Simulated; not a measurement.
# Irreducible k-points of a 6×6×6 mesh for tetragonal CdS (I-4m2)

Before I trust a band calculation on this cell, I want to know how many k-points it really has to solve. The cost of a ground-state run is nearly proportional to that number, and a wrong count is an early sign that the program has misread the symmetry. I can do the count by hand, first by a rough division and then exactly.

The tetragonal cell is not a further form of CdS beside wurtzite and cubic zinc blende. It is zinc blende under a strain that I impose: the crystal is stretched equally along two cubic axes, and the third is left shorter than these. The threefold axes are lost, and the space group drops to I-4m2, still with two atoms in the primitive cell.

| quantity | symbol | value | unit | origin |
| --- | --- | --- | --- | --- |
| divisions along reciprocal vector 1 | n_1 | 6 | – | setting of the run |
| divisions along reciprocal vector 2 | n_2 | 6 | – | setting of the run |
| divisions along reciprocal vector 3 | n_3 | 6 | – | setting of the run |
| order of the point group | ∣P∣ | 8 | – | from the space group |
| order of the group acting on k (point group with k → −k added) | ∣G∣ | 16 | – | from the space group |
| mesh points with k ≡ −k | F(I) | 8 | – | 2 for each even division and 1 for each odd one, multiplied |

## Which k-points share their energies

I start from Hψ = Eψ with a Bloch state, for any lattice vector a:

ψ(r + a) = exp(ik·a) ψ(r)

With the origin on a Cd atom, all eight point operations R leave the crystal unchanged without any added translation. The rotated state ψ′(r) = ψ(R⁻¹r) therefore has the same energy, and

ψ′(r + a) = exp(ik·R⁻¹a) ψ′(r) = exp(i(Rk)·a) ψ′(r)

so that

E(Rk) = E(k)

I take the crystal as non-magnetic, which is safe for closed-shell Cd²⁺ and S²⁻. Without spin–orbit coupling H is then real, and the complex conjugate of ψ is a solution with the same energy and wavevector −k:

E(−k) = E(k)

The crystal has no inversion centre, so k → −k is new and doubles the group from 8 to 16 operations. It turns the twofold rotations into three further mirrors, and the fourfold rotoinversions into fourfold rotations.

## The rough division

The mesh has

N = n₁n₂n₃ = 6 × 6 × 6 = 216 points.

If every point had 16 distinct images, the number of inequivalent points would be

N/∣G∣ = 216/16 = 13.5

No point can have more than 16 images, so this is a lower bound. The half already shows that some points have fewer.

## The exact sum

I count the pairs (R, k) for which Rk = k up to a reciprocal-lattice vector. Taken by operations, their number is Σ F(R).

Taken by points, let s operations leave k in place. Each image of k is then reached by s operations, so k has ∣G∣/s images, and each of these is also left in place by s operations. One set of equivalent points thus contributes (∣G∣/s) × s = ∣G∣ pairs, whatever s is. Hence

N_irr = (1/∣G∣) Σ F(R)

This is Burnside's lemma.

## Finding the fixed points

I use the primitive vectors

a₁ = (−a, a, c)/2, a₂ = (a, −a, c)/2, a₃ = (a, a, −c)/2

and label the mesh points by integers mᵢ from 0 to 5:

k·aᵢ = 2πmᵢ/6

A point is fixed if replacing each aᵢ by its rotated copy changes no phase k·aᵢ except by a multiple of 2π. This gives conditions on the mᵢ, all modulo 6.

- **Mirrors.** The five conditions are m₁ + m₂ ≡ 0, m₂ + m₃ ≡ 0, m₁ + m₃ ≡ 0, m₁ ≡ m₂ and m₁ + m₂ + 2m₃ ≡ 0. Each leaves two integers free: 6 × 6 = 36 points.
- **Twofold rotations.** About z, m₁ ≡ m₂ and 2(m₁ + m₃) ≡ 0. One integer is free and another has two values: 6 × 2 = 12. The x and y axes give the same with the indices permuted. The two diagonal axes give m₁ + m₂ ≡ 0 with 2m₃ ≡ 0, and m₁ + m₂ ≡ 0 with 2m₁ ≡ 0, again 12 each.
- **Inversion.** 2mᵢ ≡ 0, so each mᵢ is 0 or 3: 2 × 2 × 2 = 8.
- **Fourfold rotations.** m₁ ≡ m₂ ≡ −m₃, which leaves the 6 points on the axis.
- **Fourfold rotoinversions.** m₁ ≡ m₂ ≡ m₃ and 4m₁ ≡ 0, so m₁ is 0 or 3: 2 points.

The second value in the twofold case matters. It belongs to a line away from the axis, which the rotation returns to itself shifted by a reciprocal-lattice vector. Looking only for points on the axis would miss it.

operations of G on this mesh, gathered by kind and by the number of mesh points that each leaves in place (from the rotation matrices in the basis of the cell: F counts the solutions of (Rᵀ − 1)k = integer vector on the mesh):

| kind of operation | number of operations | fixed points F of each | product |
| --- | --- | --- | --- |
| identity | 1 | 216 | 216 |
| mirror | 5 | 36 | 180 |
| twofold rotation | 5 | 12 | 60 |
| inversion | 1 | 8 | 8 |
| fourfold rotation | 2 | 6 | 12 |
| fourfold rotoinversion | 2 | 2 | 4 |

The last column adds up to

Σ F(R) = 216 + 180 + 60 + 8 + 12 + 4 = 480

and the number of inequivalent points is

N_irr = 480/16 = 30

## What the symmetry saves

Against the full mesh the saving is

N/N_irr = 216/30 = 7.20

which is this share of the ideal factor of 16:

η = 7.20/16 = 0.45

For comparison, I keep time reversal alone. The group then has two operations, the identity and k → −k, and the same lemma gives

N_TR = (N + F(I))/2 = (216 + 8)/2 = 112

| step | symbol | value | unit |
| --- | --- | --- | --- |
| points in the mesh | N | 216 | – |
| rough estimate | N/∣G∣ | 13.5 | – |
| sum of the products | Σ_R F(R) | 480 | – |
| irreducible k-points | N_irr | 30 | – |
| saving against the full mesh | N/N_irr | 7.20 | – |
| share of the ideal saving that is reached | η | 0.45 | – |
| count with time reversal alone | N_TR | 112 | – |

| quantity | by hand | reference | unit | hand value less reference |
| --- | --- | --- | --- | --- |
| irreducible k-points, against the number that the program reduced the mesh to | 30 | 30 (a) | – | 0 |
| rough estimate, against the same number | 13.5 | 30 (a) | – | −16.5 (−55 %) |

(a) Full calculation: unnamed code, DFT r2SCAN, scalar-relativistic, plane waves, PAW; PAW set soft_1.

## What the agreement says about CdS

The reference is the number of points to which the program reduced this mesh in its r2SCAN calculation. It is a count made from the symmetry, so the functional has no part in it. The exact sum agrees, as it must if the program has found the same symmetry.

The rough division falls 55 % short because a mesh this coarse has many points in special positions. The operations other than the identity add 264 to the sum, and 180 of that comes from the mirrors. A mirror fixes a whole plane of points, of the order of N^(2/3), so its weight fades only slowly as the mesh is refined. The division becomes a good estimate for dense meshes.

The count of 30 belongs to the strained cell, not to CdS as such. Without the strain the crystal is cubic zinc blende, whose threefold axes would merge points along z with points along x and y, and fewer would remain on the same mesh. The missing inversion centre, by contrast, leaves no trace: time reversal supplies k → −k, and a centrosymmetric crystal with the same lattice and Laue group would give the same count.

The saving lasts only as long as the symmetry does. If I shift the S atom against Cd in a general direction, only time reversal survives, and the run needs 112 points, almost four times the work. A magnetic field or magnetic order, acting together with spin–orbit coupling, can remove that last symmetry too, and then all 216 points have to be solved.

Measured cost: 5.2 s on 4 threads of Arm Neoverse V1, shared host (SCF and states at listed k-points, from a saved state, r2SCAN, CdS, 2 atoms, k-mesh 6×6×6, cutoff 500 eV). The earlier runs whose files it reads are not counted.

[Starting structures of one or more of these runs were taken from the Crystallography Open Database.]
